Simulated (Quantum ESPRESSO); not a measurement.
**Monolayer H-MoTe2: surface electronic structure**

Wanted: the bands by layer, the work function or ionisation potential, and valence spectra of monolayer H-MoTe2.

Measurements to set the runs against:
- Band energy, valence band maximum at K minus valence band top at Gamma: 0.615 eV (ARPES (He I, 21.2 eV); pristine exfoliated monolayer, measured at 30-40 K). “Direct Measurement of the Electronic Structure and band gap nature of atomic-layer-thick 2H-MoTe2”, 2020, arxiv:2001.05894.
- Spin–orbit splitting, valence band spin splitting at K: 212 meV (ARPES, Gaussian fit of EDC; pristine exfoliated monolayer, measured at 30-40 K). “Direct Measurement of the Electronic Structure and band gap nature of atomic-layer-thick 2H-MoTe2”, 2020, arxiv:2001.05894.

Calculated with Quantum ESPRESSO 7.5; DFT, PBE, plane waves, ultrasoft GBRV pseudopotentials, scalar-relativistic, in the first sound run; inputs show where later runs differ.

## Step 1: Starting point

The structure is hexagonal, space group P6_3/mmc (No. 194). The conventional cell has a = 3.518 Å, b = 3.518 Å, c = 13.974 Å, α = 90.00°, β = 90.00°, γ = 120.00°. Nearest to Te lie 3 Mo at 2.72 Å. Nearest to Mo lie 6 Te at 2.72 Å. Farther neighbours and most contacts between anions are not listed.

As a file:

```cif
data_structure
_symmetry_space_group_name_H-M 'P6_3/mmc'
_symmetry_Int_Tables_number 194
_cell_length_a 3.5182
_cell_length_b 3.5182
_cell_length_c 13.9736
_cell_angle_alpha 90.000
_cell_angle_beta 90.000
_cell_angle_gamma 120.000
_cell_volume 149.79
loop_
_atom_site_label
_atom_site_type_symbol
_atom_site_symmetry_multiplicity
_atom_site_Wyckoff_symbol
_atom_site_fract_x
_atom_site_fract_y
_atom_site_fract_z
_atom_site_occupancy
Te1 Te 4 f 0.66667 0.33333 0.37900 1
Mo1 Mo 2 c 0.66667 0.33333 0.75000 1
```

## Step 2: The crystal that the slab is cut from: self-consistent run

The crystal itself, as given and without relaxation, is the reference for what the surface changes.

scf.in

```
&control
  calculation = 'scf'
  prefix = 'pes'
  outdir = './tmp'
  pseudo_dir = './pp'
  tprnfor = .true.
  tstress = .true.
/
&system
  ibrav = 0
  nat = 6
  ntyp = 2
  ecutwfc = 40.0
  ecutrho = 200.0
  occupations = 'smearing'
  nbnd = 38
  smearing = 'fd'
  degauss = 0.00147
/
&electrons
  conv_thr = 6e-09
  mixing_beta = 0.5
  electron_maxstep = 120
/
ATOMIC_SPECIES
Te 127.6000 te_pbe_v1.uspp.F.UPF
Mo 95.9500 mo_pbe_v1.uspp.F.UPF
CELL_PARAMETERS angstrom
 3.518200000 0.000000000 0.000000000
 -1.759100000 3.046850576 0.000000000
 0.000000000 0.000000000 13.973600000
ATOMIC_POSITIONS crystal
Te 0.666666667 0.333333333 0.379000000
Te 0.333333333 0.666666667 0.879000000
Te 0.666666667 0.333333333 0.121000000
Te 0.333333333 0.666666667 0.621000000
Mo 0.666666667 0.333333333 0.750000000
Mo 0.333333333 0.666666667 0.250000000
K_POINTS automatic
12 12 2 0 0 0
```

Started as:

```console
$ OMP_NUM_THREADS=1 mpirun -n 8 pw.x -nk 8 -in scf.in > scf.out
```

The log of the run:

```text
Program PWSCF v.7.5 starts

     This program is part of the open-source Quantum ESPRESSO suite
     for quantum simulation of materials; please cite
         "P. Giannozzi et al., J. Phys.:Condens. Matter 21 395502 (2009);
         "P. Giannozzi et al., J. Phys.:Condens. Matter 29 465901 (2017);
         "P. Giannozzi et al., J. Chem. Phys. 152 154105 (2020);
          URL
     in publications or presentations arising from this work. More details at

     Parallel version (MPI & OpenMP), running on       8 processor cores
     Number of MPI processes:                 8
     Threads/MPI process:                     1

     MPI processes distributed on     1 nodes
     314818 MiB available memory on the printing compute node when the environment starts

     Current dimensions of program PWSCF are:
     Max number of different atomic species (ntypx) = 10
     Max number of k-points (npk) =  40000
     Max angular momentum in pseudopotentials (lmaxx) =  4
     Message from routine setup:
     using ibrav=0 with symmetry is DISCOURAGED, use correct ibrav instead

     K-points division:     npool     =       8
     Subspace diagonalization in iterative solution of the eigenvalue problem:
     a serial algorithm will be used

     G-vector sticks info
     --------------------
     sticks:   dense  smooth     PW     G-vecs:    dense   smooth      PW
     Sum         595     499    151                48161    34661    5825

     Using Slab Decomposition

     bravais-lattice index     =            0
     lattice parameter (alat)  =       6.6484  a.u.
     unit-cell volume          =    1010.8264 (a.u.)^3
     number of atoms/cell      =            6
     number of atomic types    =            2
     number of electrons       =        52.00
     number of Kohn-Sham states=           38
     kinetic-energy cutoff     =      40.0000  Ry
     charge density cutoff     =     200.0000  Ry
     scf convergence threshold =      6.0E-09
     mixing beta               =       0.5000
     number of iterations used =            8  plain     mixing
     Exchange-correlation= SLA  PW   PBE  PBE
                           (   1   4   3   4   0   0   0)

     celldm(1)=   6.648434  celldm(2)=   0.000000  celldm(3)=   0.000000
     celldm(4)=   0.000000  celldm(5)=   0.000000  celldm(6)=   0.000000

     crystal axes: (cart. coord. in units of alat)
               a(1) = (   1.000000   0.000000   0.000000 )
               a(2) = (  -0.500000   0.866025   0.000000 )
               a(3) = (   0.000000   0.000000   3.971804 )

     reciprocal axes: (cart. coord. in units 2 pi/alat)
               b(1) = (  1.000000  0.577350 -0.000000 )
               b(2) = (  0.000000  1.154701  0.000000 )
               b(3) = (  0.000000 -0.000000  0.251775 )

     PseudoPot. # 1 for Te read from file:
     ./pp/te_pbe_v1.uspp.F.UPF
     Pseudo is Ultrasoft + core correction, Zval =  6.0
     Generated by new atomic code, or converted to UPF format
     Using radial grid of  891 points,  5 beta functions with:
                l(1) =   0
                l(2) =   0
                l(3) =   1
                l(4) =   1
                l(5) =   2
     Q(r) pseudized with  6 coefficients,  rinner =    1.800   1.800   1.800
                                                       1.800   1.800

     PseudoPot. # 2 for Mo read from file:
     ./pp/mo_pbe_v1.uspp.F.UPF
     Pseudo is Ultrasoft + core correction, Zval = 14.0
     Generated by new atomic code, or converted to UPF format
     Using radial grid of  889 points,  6 beta functions with:
                l(1) =   0
                l(2) =   0
                l(3) =   1
                l(4) =   1
                l(5) =   2
                l(6) =   2
     Q(r) pseudized with  6 coefficients,  rinner =    1.000   1.000   1.000
                                                       1.000   1.000

     atomic species   valence    mass     pseudopotential
     Te                6.00   127.60000     Te( 1.00)
     Mo               14.00    95.95000     Mo( 1.00)

     24 Sym. Ops., with inversion, found (12 have fractional translation)

   Cartesian axes

     site n.     atom                  positions (alat units)
         1        Te     tau(   1) = (   0.5000000   0.2886751   1.5053136  )
         2        Te     tau(   2) = (  -0.0000000   0.5773503   3.4912155  )
         3        Te     tau(   3) = (   0.5000000   0.2886751   0.4805883  )
         4        Te     tau(   4) = (  -0.0000000   0.5773503   2.4664901  )
         5        Mo     tau(   5) = (   0.5000000   0.2886751   2.9788528  )
         6        Mo     tau(   6) = (  -0.0000000   0.5773503   0.9929509  )

     number of k points=    38  Fermi-Dirac smearing, width (Ry)=  0.0015
                       cart. coord. in units 2pi/alat
        k(    1) = (   0.0000000   0.0000000   0.0000000), wk =   0.0069444
        k(    2) = (   0.0000000   0.0000000  -0.1258874), wk =   0.0069444
        k(    3) = (   0.0000000   0.0962250   0.0000000), wk =   0.0416667
        k(    4) = (   0.0000000   0.0962250  -0.1258874), wk =   0.0416667
        k(    5) = (   0.0000000   0.1924501   0.0000000), wk =   0.0416667
        k(    6) = (   0.0000000   0.1924501  -0.1258874), wk =   0.0416667
        k(    7) = (   0.0000000   0.2886751   0.0000000), wk =   0.0416667
        k(    8) = (   0.0000000   0.2886751  -0.1258874), wk =   0.0416667
        k(    9) = (   0.0000000   0.3849002   0.0000000), wk =   0.0416667
        k(   10) = (   0.0000000   0.3849002  -0.1258874), wk =   0.0416667
        k(   11) = (   0.0000000   0.4811252   0.0000000), wk =   0.0416667
        k(   12) = (   0.0000000   0.4811252  -0.1258874), wk =   0.0416667
        k(   13) = (   0.0000000  -0.5773503   0.0000000), wk =   0.0208333
        k(   14) = (   0.0000000  -0.5773503  -0.1258874), wk =   0.0208333
        k(   15) = (   0.0833333   0.1443376   0.0000000), wk =   0.0416667
        k(   16) = (   0.0833333   0.1443376  -0.1258874), wk =   0.0416667
[...]
k(   31) = (   0.1666667   0.5773503   0.0000000), wk =   0.0416667
        k(   32) = (   0.1666667   0.5773503  -0.1258874), wk =   0.0416667
        k(   33) = (   0.2500000   0.4330127   0.0000000), wk =   0.0416667
        k(   34) = (   0.2500000   0.4330127  -0.1258874), wk =   0.0416667
        k(   35) = (   0.2500000   0.5292377   0.0000000), wk =   0.0833333
        k(   36) = (   0.2500000   0.5292377  -0.1258874), wk =   0.0833333
        k(   37) = (   0.3333333   0.5773503   0.0000000), wk =   0.0138889
[...]
9.7538  10.1304  12.9864  12.9864  13.1017  13.1017  13.1850  13.1850
    13.4499  13.4499  15.8006  16.2454  17.2783  17.6590

          k = 0.0000 0.0000-0.1259 (  4350 PWs)   bands (ev):

   -50.7731 -50.7731 -24.9357 -24.9357 -24.8080 -24.8080 -24.8080 -24.8080
    -2.8607  -2.8607  -1.8437  -1.8437   4.6640   4.6640   8.0331   8.0331
     8.2589   8.2589   8.2589   8.2589   9.0543   9.0543   9.0543   9.0543
    10.0358  10.0358  13.0154  13.0154  13.0154  13.0154  13.3452  13.3452
    13.3452  13.3452  16.1118  16.1118  17.9358  17.9358

          k = 0.0000 0.0962 0.0000 (  4341 PWs)   bands (ev):

   -50.7724 -50.7724 -24.9338 -24.9338 -24.8168 -24.8168 -24.8100 -24.8100
    -2.8852  -2.5660  -2.0552  -1.5633   4.2772   5.5597   6.9043   8.0252
     8.0473   8.3300   8.3490   8.6593   8.8988   8.9426   9.0380   9.0700
     9.9419  10.0213  12.6250  12.7191  12.7533  12.8820  12.9504  13.0367
    13.2251  13.2582  16.2500  16.6977  17.2756  18.1402

          k = 0.0000 0.0962-0.1259 (  4350 PWs)   bands (ev):

   -50.7724 -50.7724 -24.9338 -24.9338 -24.8168 -24.8168 -24.8100 -24.8100
    -2.7635  -2.7635  -1.7744  -1.7744   4.7648   4.7648   7.9056   7.9056
     8.0559   8.0559   8.3392   8.3392   8.9210   8.9210   9.0221   9.0221
     9.9996   9.9996  12.6443  12.6443  12.8620  12.8620  12.9926  12.9926
    13.2423  13.2423  16.5802  16.5802  17.8402  17.8402

          k = 0.0000 0.1925 0.0000 (  4343 PWs)   bands (ev):

[...]
13.1547  13.4748  16.4889  17.1684  17.7504  17.8744

          k = 0.0000 0.1925-0.1259 (  4326 PWs)   bands (ev):

[...]
13.3534  13.3534  16.9269  16.9269  17.6136  17.6136

          k = 0.0000 0.2887 0.0000 (  4332 PWs)   bands (ev):

[...]
13.2483  13.7009  16.2793  16.5211  16.9556  16.9798

          k = 0.0000 0.2887-0.1259 (  4320 PWs)   bands (ev):

[...]
13.4977  13.4977  16.1927  16.1927  17.3451  17.3453

          k = 0.0000 0.3849 0.0000 (  4300 PWs)   bands (ev):

[...]
13.4560  13.8429  15.0549  15.9195  16.0235  16.3073

          k = 0.0000 0.3849-0.1259 (  4314 PWs)   bands (ev):

[...]
13.5732  13.5732  15.2461  15.2461  16.5722  16.5722

          k = 0.0000 0.4811 0.0000 (  4320 PWs)   bands (ev):

[...]
13.9097  13.9500  13.9825  14.7794  15.4604  16.0405

          k = 0.0000 0.4811-0.1259 (  4308 PWs)   bands (ev):

[...]
13.5949  13.5949  14.4104  14.4104  15.8638  15.8639

          k = 0.0000-0.5774 0.0000 (  4330 PWs)   bands (ev):

[...]
13.7058  13.9281  14.0649  14.1323  15.2888  16.2983

          k = 0.0000-0.5774-0.1259 (  4328 PWs)   bands (ev):

[...]
13.5968  13.5968  14.1067  14.1067  15.6905  15.6905

          k = 0.0833 0.1443 0.0000 (  4345 PWs)   bands (ev):

[...]
13.1847  13.3816  16.6569  17.3426  17.4673  18.3191

          k = 0.0833 0.1443-0.1259 (  4324 PWs)   bands (ev):

[...]
13.2958  13.2958  17.1733  17.1733  17.6907  17.6909

          k = 0.0833 0.2406 0.0000 (  4332 PWs)   bands (ev):

[...]
k = 0.0833 0.2406-0.1259 (  4312 PWs)   bands (ev):

[...]
k = 0.0833 0.3368 0.0000 (  4306 PWs)   bands (ev):

[...]
k = 0.0833 0.3368-0.1259 (  4306 PWs)   bands (ev):

[...]
k = 0.0833 0.4330 0.0000 (  4319 PWs)   bands (ev):

[...]
k = 0.0833 0.4330-0.1259 (  4314 PWs)   bands (ev):

[...]
k = 0.0833 0.5292 0.0000 (  4317 PWs)   bands (ev):

[...]
k = 0.0833 0.5292-0.1259 (  4316 PWs)   bands (ev):

[...]
k = 0.1667 0.2887 0.0000 (  4301 PWs)   bands (ev):

[...]
k = 0.1667 0.2887-0.1259 (  4306 PWs)   bands (ev):

[...]
k = 0.1667 0.3849 0.0000 (  4309 PWs)   bands (ev):

[...]
k = 0.1667 0.3849-0.1259 (  4314 PWs)   bands (ev):

[...]
k = 0.1667 0.4811 0.0000 (  4326 PWs)   bands (ev):

[...]
k = 0.1667 0.4811-0.1259 (  4318 PWs)   bands (ev):

[...]
k = 0.1667 0.5774 0.0000 (  4310 PWs)   bands (ev):

[...]
k = 0.1667 0.5774-0.1259 (  4324 PWs)   bands (ev):

[...]
k = 0.2500 0.4330 0.0000 (  4315 PWs)   bands (ev):

[...]
k = 0.2500 0.4330-0.1259 (  4308 PWs)   bands (ev):

[...]
13.7192  13.7192  15.4465  15.4465  16.5570  16.5570

          k = 0.2500 0.5292 0.0000 (  4313 PWs)   bands (ev):

[...]
13.4787  14.3031  14.5080  14.9423  15.4632  16.8168

          k = 0.2500 0.5292-0.1259 (  4314 PWs)   bands (ev):

[...]
13.6998  13.6998  15.0872  15.0872  16.1433  16.1434

          k = 0.3333 0.5774 0.0000 (  4347 PWs)   bands (ev):

   -50.7621 -50.7621 -24.9071 -24.9071 -24.9043 -24.9043 -24.8903 -24.8903
    -0.4719  -0.4719  -0.2600  -0.2600   5.1715   5.3704   5.3704   5.4083
     5.8360   6.1634   6.6959   6.6959   6.9430   6.9430   8.2431   8.2431
     9.8053  10.0408  11.0781  11.0781  11.1781  12.2351  12.3818  12.3818
    13.9660  13.9660  14.2170  15.2896  15.2896  15.9522

          k = 0.3333 0.5774-0.1259 (  4296 PWs)   bands (ev):

   -50.7621 -50.7621 -24.9071 -24.9071 -24.9043 -24.9043 -24.8902 -24.8902
    -0.4718  -0.4718  -0.2602  -0.2602   5.2648   5.2648   5.3974   5.3974
     6.0242   6.0242   6.4357   6.4357   7.3175   7.3175   8.0820   8.0820
     9.8980   9.8980  11.0842  11.0842  11.6575  11.6575  12.4615  12.4615
    13.7151  13.7151  15.0395  15.0395  15.8740  15.8740

     the Fermi energy is    10.4582 ev

!    total energy              =    -384.77077396 Ry
     estimated scf accuracy    <          7.4E-10 Ry
     smearing contrib. (-TS)   =      -0.00000000 Ry
     internal energy E=F+TS    =    -384.77077396 Ry

     The total energy is F=E-TS. E is the sum of the following terms:
     one-electron contribution =    -188.28335642 Ry
     hartree contribution      =     115.22805765 Ry
     xc contribution           =     -96.75025303 Ry
     ewald contribution        =    -214.96522216 Ry

     convergence has been achieved in  12 iterations

     Forces acting on atoms (cartesian axes, Ry/au):

     atom    1 type  1   force =     0.00000000    0.00000000    0.01172411
     atom    2 type  1   force =     0.00000000    0.00000000    0.01172411
     atom    3 type  1   force =    -0.00000000   -0.00000000   -0.01172411
     atom    4 type  1   force =    -0.00000000   -0.00000000   -0.01172411
     atom    5 type  2   force =     0.00000000   -0.00000000   -0.00000000
     atom    6 type  2   force =     0.00000000    0.00000000   -0.00000000

     Total force =     0.023448     Total SCF correction =     0.000049

     Computing stress (Cartesian axis) and pressure

          total   stress  (Ry/bohr**3)                   (kbar)     P=       37.73
   0.00024074   0.00000000   0.00000000           35.41        0.00        0.00
   0.00000000   0.00024074   0.00000000            0.00       35.41        0.00
   0.00000000   0.00000000   0.00028796            0.00        0.00       42.36

     XML data file, charge density, pseudopotentials, collected wavefunctions

     Called by init_run:

     Called by electrons:

     Called by c_bands:

     Called by *egterg:

     Called by h_psi:
                                        0.00s GPU  (     267 calls)

     General routines

     Parallel routines

=------------------------------------------------------------------------------=
   JOB DONE.
=------------------------------------------------------------------------------=
```

The job ended after 24 s (8 MPI ranks of Arm Neoverse V1, shared host).

Numbers from this step:

- free energy: -5235.0731 eV
- Fermi energy: 10.46 eV
- pressure: 3.773 GPa
- gap on the k-mesh: 0.7040 eV

At this lattice the functional leaves a pressure of 3.8 GPa, which widens the bands against the functional's own equilibrium.

The run ends at a pressure of 3.77 GPa, with forces up to 0.30 eV/Å.

(Continued in part 2 of 10.)

[Logs are printed without paths, hosts, clocks, repeated set-up lines and the standing remarks that a program may print on its own settings, such as how far it seeks lower states.]

[Hosts, paths, dates, database ids (printed as entryN), source tags and the programs' standing remarks are cut or masked in the printed files.]

[Maps of the electrostatic potential energy from the unnamed code leave out the sawtooth potential of an applied field or a dipole correction, so their vacuum need not be flat; work functions include it.]
